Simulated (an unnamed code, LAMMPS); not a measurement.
# Liquid (Cs,Na,K)Cl at 1200 K (62 atoms): cost and accuracy of settings

Aim: see how far forces, energy, pressure and gap of liquid (Cs,Na,K)Cl at 1200 K (62 atoms) move when the settings change, and what each change costs. A setting counts as converged where the r.m.s. difference of forces stays under 1 % of the r.m.s. force.

Calculated with the unnamed code; Kohn-Sham DFT, PBE, PAW (set soft_2), plane waves.

This is a report of a sequence of runs, with most program output left out.

## Step 1: The structure

The cell holds 62 atoms: 12 Cs, 10 Na, 9 K and 31 Cl. Cell: a = 13.699 Å, b = 13.699 Å, c = 13.699 Å, α = 90.0°, β = 90.0°, γ = 90.0°. 62 atoms (12 Cs, 10 Na, 9 K, 31 Cl) placed at random at 2.12 g/cm³, melted at 1800 K for 10 ps at fixed volume with the Lennard-Jones and Coulomb ion parameters for SPC/E (Joung and Cheatham, J. Phys. Chem. B 112, 9020 (2008)), full charges. Snapshot at the end of a hold of 20 ps at 1200 K and fixed volume.

What the set-up can't give: The starting topology of bonds comes from the classical model, and needn't be the one that DFT or experiment would give. The ion parameters were fitted for water, not for melts, so the starting structure of this cell may lie well off the real melt's. Only the Γ point is sampled in the main run, in a cell whose shortest periodic width is 14 Å. No spin–orbit coupling is included, so levels derived from the heavy atoms are approximate.

## Step 2: How the cell was made

A classical potential makes the cell, at a small fraction of what the same run would cost in DFT.

This step: classical MD, Lennard-Jones and Coulomb ion parameters for SPC/E (Joung and Cheatham, J. Phys. Chem. B 112, 9020 (2008)), full charges (LAMMPS 22 Jul 2025 - Update 4).

Contents of in.lmp:

```
# melt-quench of Cs12Na10K9Cl31
units metal
atom_style charge
boundary p p p
region box block 0 13.6986 0 13.6986 0 13.6986
create_box 4 box
mass 1 132.9055   # Cs
mass 2 22.9898   # Na
mass 3 39.0983   # K
mass 4 35.4500   # Cl
create_atoms 1 random 12 508317 NULL overlap 2.2 maxtry 2000
create_atoms 2 random 10 508324 NULL overlap 2.2 maxtry 2000
create_atoms 3 random 9 508331 NULL overlap 2.2 maxtry 2000
create_atoms 4 random 31 508338 NULL overlap 2.2 maxtry 2000
pair_style lj/cut/coul/long 9.0
pair_modify mix arithmetic tail yes
pair_coeff 1 1 0.003897 3.6010   # Cs
pair_coeff 2 2 0.015292 2.1595   # Na
pair_coeff 3 3 0.018634 2.8384   # K
pair_coeff 4 4 0.000554 4.8305   # Cl
set type 1 charge 1
set type 2 charge 1
set type 3 charge 1
set type 4 charge -1
kspace_style pppm 1.0e-4
neigh_modify delay 0 every 1 check yes
thermo_style custom step time temp pe press density
thermo_modify norm yes
timestep 0.002
thermo 100
min_style cg
minimize 1e-4 1e-4 200 2000
reset_timestep 0
velocity all create 1800 508318 mom yes dist gaussian
# [... 14 lines left out ...]
compute msd all msd com yes
thermo 2500
fix md all nvt temp 1200 1200 0.2
run 10000 post no
print "== T1200: mean square displacement over the hold $(c_msd[4]:%.2f) A^2"
unfix md
uncompute msd
write_dump all custom T1200.dump id type xs ys zs modify sort id
```

Run with:

```console
lmp -in in.lmp -log none -nocite
```

## Step 3: Plane-wave single point

The first run fixes the reference, at a cutoff of 420 eV.

Contents of input.yaml:

```yaml
crystal:
  lattice:
    - [13.6986, 0.0, 0.0]
    - [0.0, 13.6986, 0.0]
    - [0.0, 0.0, 13.6986]
  atoms:
    - { symbol: Cs, position: [0.82083, 0.89003, 0.51292] }
    - { symbol: Cs, position: [0.45954, 0.61903, 0.48896] }
    - { symbol: Cs, position: [0.60374, 0.9093, 0.82604] }
    - { symbol: Cs, position: [0.9175, 0.97526, 0.16489] }
    - { symbol: Cs, position: [0.65142, 0.67054, 0.74724] }
    - { symbol: Cs, position: [0.20509, 0.53288, 0.66888] }
    - { symbol: Cs, position: [0.97127, 0.12871, 0.899] }
    - { symbol: Cs, position: [0.92322, 0.15823, 0.52355] }
[... 50 atom lines left out ...]
    - { symbol: Cl, position: [0.39019, 0.88061, 0.38288] }
    - { symbol: Cl, position: [0.53661, 0.12689, 0.33606] }
    - { symbol: Cl, position: [0.71349, 0.13755, 0.58527] }
    - { symbol: Cl, position: [0.69609, 0.49064, 0.5512] }
kpoints:
  mp_grid: { grid: [1, 1, 1] }
hamiltonian:
  xc: pbe
scf:
  occupations: { method: gaussian, width: 0.05 }
output:
  forces: true
  stress: true
  populations: intrinsic
  dos:
    method: { smearing: { sigma: 0.08 } }
    de: 0.1
    projected: { site_lists: { Cl: [Cl], Cs: [Cs], K: [K], Na: [Na] } }
  eigenvalues: true
  write_density: true
  write_potential: true
  volumetric_format: npy
```

Run with:

```console
dft run input.yaml --threads 4 --pin off --max-ram 8192MiB --backend cpu --events-out ev --progress --plain --runs-dir out
```

Elapsed: 23 s, on 4 threads of Arm Neoverse V2, shared host; peak memory 2.6 GiB.

The program notes that the exchange-correlation potential is rough where the density is thin.

Numbers from this run:

```
free energy                                      : -130323.2417 eV
free energy per atom                             : -2101.9878 eV/atom
SCF cycles                                       : 7
pressure                                         : 0.4394 GPa
r.m.s. force component                           : 0.4238 eV/Å
longest force                                    : 2.211 eV/Å
Fermi energy                                     : 2.23 eV
gap (highest filled to lowest empty level) : 3.206 eV
```

The r.m.s. force component of 0.42 eV/Å and the pressure of 0.44 GPa set the scale for the differences below.

## Step 4: Support functions low

The cell is solved in localised support functions.

This step: Kohn-Sham DFT, PBE, PAW (set soft_2), localised support functions (low) (unnamed code).

input.yaml, the sections that differ from step 3:

```yaml
scf:
  occupations: { method: gaussian, width: 0.05 }
  eigensolver: { kind: { support_functions: { accuracy: low } } }
  max_iter: 150
output:
  forces: true
  stress: true
  populations: true
  dos:
    method: { smearing: { sigma: 0.1 } }
    de: 0.1
    projected: { site_lists: { Cl: [Cl], Cs: [Cs], K: [K], Na: [Na] } }
  eigenvalues: true
# crystal, kpoints, hamiltonian: as in step 3
```

Elapsed: 99 s, on 4 threads; peak memory 3.1 GiB.

The program notes that the band table was not solved further than the SCF left it and it switched symmetry off.

Keys that differ from the reference: support_functions.accuracy = "low" and scf.max_iter = 150.

Forces differ from the reference by 0.49 meV/Å r.m.s., 0.11 % of their size, well within a tolerance of 1 %; the energy by -0.26 meV/atom. It took 99 s and 11 cycles; the reference's time can't be set against it, since the two runs asked for unlike analyses.

## Step 5: Cutoff 350 eV

A lower cutoff means fewer plane waves; the question is what that does to the forces. It goes from 420 to 350 eV.

This step: Kohn-Sham DFT, PBE, PAW (set soft_2), plane waves (unnamed code).

input.yaml, the sections that differ from step 4:

```yaml
scf:
  occupations: { method: gaussian, width: 0.05 }
output:
  forces: true
  stress: true
  populations: intrinsic
  dos:
    method: { smearing: { sigma: 0.1 } }
    de: 0.1
    projected: { site_lists: { Cl: [Cl], Cs: [Cs], K: [K], Na: [Na] } }
  eigenvalues: true
basis:
  ecutwfc: "350 eV"
# crystal, kpoints, hamiltonian: as in step 4
```

The job ended after 17 s (4 threads; peak memory 2.1 GiB; 64 s of CPU time).

The program notes that the cutoff lies under the one recommended for these potentials.

Forces differ from the reference by 0.12 meV/Å r.m.s., 0.027 % of their size, well within a tolerance of 1 %; the energy by +1.1 meV/atom.

## Step 6: Support functions medium

With localised support functions most steps grow linearly with size, though the diagonalisation grows faster unless the density matrix is cut; this run measures error and cost at this size.

This step: Kohn-Sham DFT, PBE, PAW (set soft_2), localised support functions (medium) (unnamed code).

input.yaml, the sections that differ from step 5:

```yaml
scf:
  occupations: { method: gaussian, width: 0.05 }
  eigensolver: { kind: { support_functions: { accuracy: medium } } }
  max_iter: 150
output:
  forces: true
  stress: true
  populations: true
  dos:
    method: { smearing: { sigma: 0.15 } }
    de: 0.1
    projected: { site_lists: { Cl: [Cl], Cs: [Cs], K: [K], Na: [Na] } }
  eigenvalues: true
# crystal, kpoints, hamiltonian: as in step 5
# basis: removed
```

Run time: 1.8 min. Hardware: 4 threads; peak memory 3.1 GiB.

Keys that differ from the reference: support_functions.accuracy = "medium" and scf.max_iter = 150.

Forces differ from the reference by 0.48 meV/Å r.m.s., 0.11 % of their size, well within a tolerance of 1 %; the energy by -0.26 meV/atom. It took 1.8 min and 13 cycles; the reference's time can't be set against it, since the two runs asked for unlike analyses.

## Step 7: Charge +1 (smearing 0.025 eV, spin polarised)

One electron is taken out with the atoms held, which probes the frontier levels; spin is allowed. Besides, the occupations change to fermi-dirac smearing of 0.025 eV.

This step: Kohn-Sham DFT, PBE, PAW (set soft_2), plane waves (unnamed code).

input.yaml, the sections that differ from step 6:

```yaml
total_charge: 1
scf:
  occupations: { method: fermi_dirac, width: 0.025 }
output:
  forces: true
  stress: true
  populations: intrinsic
  dos:
    method: { smearing: { sigma: 0.1 } }
    de: 0.1
    projected: { site_lists: { Cl: [Cl], Cs: [Cs], K: [K], Na: [Na] } }
  eigenvalues: true
  write_density: true
  write_potential: true
  volumetric_format: npy
magnetization:
  spin_polarized: true
# crystal, kpoints, hamiltonian: as in step 6
```

Elapsed: 1.7 min, on 4 threads; peak memory 4.3 GiB; 6.8 min of CPU time.

The program notes that spin was on with no starting moments and the stability of the SCF solution was not settled.

Keys that differ from the reference: magnetization.spin_polarized = true, scf.occupations.method = "fermi_dirac", scf.occupations.width = 0.025 and total_charge = 1.

Forces differ from the reference by 44 meV/Å r.m.s., 10 % of their size. It took 4.5 times the reference's time (shared host, so rough). The charged cell sits on a uniform background, and 7 levels, counted over both spins, are partly filled, with a moment of 0.81 μB; smearing, self-interaction or a start without moments can each leave the charge so.

The run gave:

```
free energy                             : -130323.4172 eV
free energy per atom                    : -2101.9906 eV/atom
SCF cycles                              : 41
pressure                                : 0.5957 GPa
r.m.s. force component                  : 0.4161 eV/Å
longest force                           : 2.213 eV/Å
Fermi energy                            : -0.002604 eV
levels partly filled by over 2 per cent : 7
total moment                            : 0.8102 μB
absolute moment                         : 0.8485 μB
```

Length of the force by element and coordination:

```
element  coordination  atoms  mean length of the force (eV/Å)  spread   least   most
     Cl           all     31                            0.582   0.339   0.173   1.64
     Cl             2      1                            0.422       0   0.422  0.422
     Cl             3      6                            0.663   0.330   0.232   1.26
     Cl             4     11                            0.661   0.277   0.319   1.21
     Cl             5     10                            0.530   0.418   0.173   1.64
     Cl             6      3                            0.351  0.0549   0.303  0.428
     Cs           all     12                             1.00   0.489   0.278   2.21
     Cs             3      1                             1.33       0    1.33   1.33
     Cs             4      2                             1.72   0.492    1.23   2.21
     Cs             5      6                            0.730   0.252   0.278   1.07
     Cs             6      2                             1.12   0.372   0.745   1.49
     Cs             7      1                            0.663       0   0.663  0.663
      K           all      9                            0.423   0.247   0.091  0.709
      K             3      4                            0.481   0.204   0.163  0.685
      K             4      3                            0.368   0.243   0.159  0.709
      K             5      2                            0.390   0.299   0.091  0.689
     Na           all     10                            0.280   0.153  0.0701  0.532
     Na             3      3                            0.441   0.122   0.268  0.532
     Na             4      6                            0.193   0.104  0.0701  0.389
     Na             5      1                            0.312       0   0.312  0.312
```

Intrinsic-atomic-orbital charges by element and coordination:

| element | coordination | atoms | mean charge (e) | spread | least | most |
| --- | --- | --- | --- | --- | --- | --- |
| Cl | all | 31 | -0.768 | 0.0351 | -0.822 | -0.658 |
| Cl | 2 | 1 | -0.792 | 0 | -0.792 | -0.792 |
| Cl | 3 | 6 | -0.760 | 0.0592 | -0.818 | -0.658 |
| Cl | 4 | 11 | -0.771 | 0.0294 | -0.815 | -0.712 |
| Cl | 5 | 10 | -0.767 | 0.0253 | -0.822 | -0.734 |
| Cl | 6 | 3 | -0.769 | 0.0113 | -0.783 | -0.756 |
| Cs | all | 12 | 0.856 | 0.0116 | 0.840 | 0.872 |
| Cs | 3 | 1 | 0.871 | 0 | 0.871 | 0.871 |
| Cs | 4 | 2 | 0.863 | 0.0023 | 0.861 | 0.866 |
| Cs | 5 | 6 | 0.857 | 0.011 | 0.846 | 0.872 |
| Cs | 6 | 2 | 0.844 | 9.0e-4 | 0.843 | 0.845 |
| Cs | 7 | 1 | 0.840 | 0 | 0.840 | 0.840 |
| K | all | 9 | 0.797 | 0.0166 | 0.769 | 0.818 |
| K | 3 | 4 | 0.810 | 0.0076 | 0.798 | 0.818 |
| K | 4 | 3 | 0.789 | 0.0158 | 0.769 | 0.808 |
| K | 5 | 2 | 0.782 | 0.0113 | 0.771 | 0.794 |
| Na | all | 10 | 0.737 | 0.0164 | 0.714 | 0.777 |
| Na | 3 | 3 | 0.753 | 0.0165 | 0.739 | 0.777 |
| Na | 4 | 6 | 0.732 | 0.0102 | 0.714 | 0.742 |
| Na | 5 | 1 | 0.721 | 0 | 0.721 | 0.721 |

Magnetic moments by element and coordination:

```csv
element,coordination,atoms,mean moment (μB),spread,least,most
Cl,all,31,0.023,0.0379,3.0e-4,0.174
Cl,2,1,0.0125,0,0.0125,0.0125
Cl,3,6,0.0554,0.065,0.0062,0.174
Cl,4,11,0.0158,0.0215,3.0e-4,0.0661
Cl,5,10,0.0182,0.024,5.0e-4,0.0654
Cl,6,3,0.004,0.0012,0.0022,0.005
Cs,all,12,0.0011,0.0015,0,0.0056
Cs,3,1,7.0e-4,0,7.0e-4,7.0e-4
Cs,4,2,5.0e-4,3.0e-4,2.0e-4,9.0e-4
Cs,5,6,4.0e-4,7.0e-4,0,0.002
Cs,6,2,0.0019,0,0.0019,0.0019
Cs,7,1,0.0056,0,0.0056,0.0056
K,all,9,0,1.0e-4,-1.0e-4,1.0e-4
K,3,4,0,1.0e-4,-1.0e-4,1.0e-4
K,4,3,0,1.0e-4,-1.0e-4,1.0e-4
K,5,2,0,0,0,0
Na,all,10,0,0,-1.0e-4,0
Na,3,3,0,0,0,0
Na,4,6,0,1.0e-4,-1.0e-4,0
Na,5,1,0,0,0,0
```

States in the cell by windows of 1 eV, zero at the Fermi level; the larger projections on atomic orbitals stand beside the total:

```
from (eV)  to (eV)  total up  total down   Cl p  Cs p  Cl s   K p
      -14      -13       0.3         0.3    0.0   0.0   0.5   0.1
      -13      -12      34.1        33.5    0.1   0.4  51.5  13.2
      -12      -11      22.3        23.0    0.2   0.0   6.6  38.3
      -11      -10       1.2         1.3    0.0   0.0   0.3   2.1
      -10       -8       0.0         0.0    0.0   0.0   0.0   0.0
       -8       -7       0.1         0.1    0.0   0.1   0.0   0.0
       -7       -6      27.4        27.3    1.6  52.4   0.4   0.0
       -6       -5       8.6         8.7    0.5  16.5   0.1   0.0
       -5       -2       0.0         0.0    0.0   0.0   0.0   0.0
       -2       -1      22.9        21.9   41.7   0.3   0.1   0.1
       -1        0      69.9        70.1  134.6   1.8   0.1   0.2
        0        1       0.2         0.9    1.1   0.0   0.0   0.0
        1        3       0.0         0.0    0.0   0.0   0.0   0.0
        3        4       1.0         1.0    0.0   0.0   0.2   0.0
        4        5       3.2         3.2    0.5   0.0   0.3   0.0
```

Between -26 and -14 eV lie 84 more states.

The stored curve holds about 457 of the 495 electrons; the rest, give or take the few that broadening carries across the Fermi level, lie in deeper levels below its range.

The levels nearest the highest filled one (over half full), pooled over k-points and spins:

```
level less the highest filled one (eV)  occupation
                               -0.0759       0.962
                               -0.0752       0.961
                               -0.0676       0.948
                               -0.0487       0.896
                               -0.0282       0.791
                                     0       0.551
                                  3.88           0
                                  3.88           0
                                  4.71           0
                                  4.71           0
                                  4.77           0
                                  4.77           0
```

Spin density in the bc plane at fractional x = 0.247, with atoms of Cs and Na and K and Cl within 0.2 Å of it.

Ten even steps from '0' (-0.11 × 1e-2 e/Å³) to '9' (2.74 × 1e-2 e/Å³), each cell a mean:
```
000000000000000000000000000000000000000
000000000000000000000000000000000000000
000000000000000000000000000000000000000
000000000000000000000000000000000000000
000000000000000000000000000000000000000
000000000000000000000000000000000000000
000000000000000000000000000000000000000
000000000000000000000000000000000000000
000000000000000000000000000000000000000
000000000000000000000000000000000000000
000000000000000000000000000000000000000
000000000000000000000000000000000000000
000000000000000000000000001100000000000
000000000000000000000014741100000000000
000000000000000000000015982000000000000
000000000000000000000001110000000000000
000000000000000000000000000000000000000
000000000000000000000000000000000000000
000000000000000000000000000000000000000
000000000000000000000000000000000000000
000000000000000000000000000000000000000
000000000000000000000000000000000000000
000000000000000000000000000000000000000
000000000000000000000000000000000000000
```
Columns run along b (13.7 Å), rows up along c (13.7 Å). Atoms in or near the plane, at fractional coordinates: Cs at (0.45, 0.96), Na at (0.30, 0.41), K at (0.83, 0.95), Cl at (0.31, 0.19), Cl at (0.64, 0.43).

Electrostatic potential energy in the bc plane at fractional x = 0.247, with atoms of Cs and Na and K and Cl within 0.2 Å of it. With pseudopotentials it is smooth inside the atoms' cores, unlike the true potential.

Ten even steps from '0' (-27 eV) to '9' (7 eV), each cell a mean:
```
999999999999986212212689999987300016899
988778899999987311113789999987300016899
986557899999998743347899999998753468999
987667899999999988888999999999988889999
998888999842379999999999999999999999999
999999999610048999887788999999999999999
999999999864589998742246899999999999999
999998899999999997411114789999999999999
999988788999999998521115789999999999999
999887788999999998865568899999999999999
999988888999999999998899999999999888888
999999988888899999999999989999998765678
999999998876678999999995212699998765678
999999988730037899999981000389999887888
988899988720027899999995102699999999999
765578888876678999999999989999999999998
521126899999999999999999999999999999998
411126899987679999999999999999999999998
753457899830005999999999999999999999998
988889999810003899999999999999999999999
999999999974347999999999999999999999999
999999999999999999999999999999999999999
999999999999999877778999999999888899999
999999999999987521125899999998754478999
```
Columns run along b (13.7 Å; values clipped at the 3rd and 97th percentile), rows up along c (13.7 Å). Atoms in or near the plane, at fractional coordinates: Cs at (0.45, 0.96), Na at (0.30, 0.41), K at (0.83, 0.95), Cl at (0.31, 0.19), Cl at (0.64, 0.43).

## Step 8: Functional RPBE

This functional strengthens the gradient correction of exchange, which tends to weaken binding against PBE.

This step: Kohn-Sham DFT, RPBE, PAW (set soft_2), plane waves (unnamed code).

input.yaml, the sections that differ from step 7:

```yaml
hamiltonian:
  xc: rpbe
scf:
  occupations: { method: gaussian, width: 0.05 }
output:
  forces: true
  stress: true
  populations: true
  dos:
    method: { smearing: { sigma: 0.08 } }
    de: 0.1
    projected: { site_lists: { Cl: [Cl], Cs: [Cs], K: [K], Na: [Na] } }
  eigenvalues: true
# crystal, kpoints: as in step 7
# total_charge: removed
# magnetization: removed
```

Run time: 21 s. Hardware: 4 threads; peak memory 2.6 GiB; 80 s of CPU time.

Forces differ from the reference by 43 meV/Å r.m.s., 10 % of their size; the pressure by +0.92 GPa and the gap by +0.088 eV.

(Continued in part 2 of 2.)

[Logs are printed without paths, hosts, clocks, repeated set-up lines and the standing remarks that a program may print on its own settings, such as how far it seeks lower states.]

[Hosts, paths, dates, database ids (printed as entryN), source tags and the programs' standing remarks are cut or masked in the printed files.]
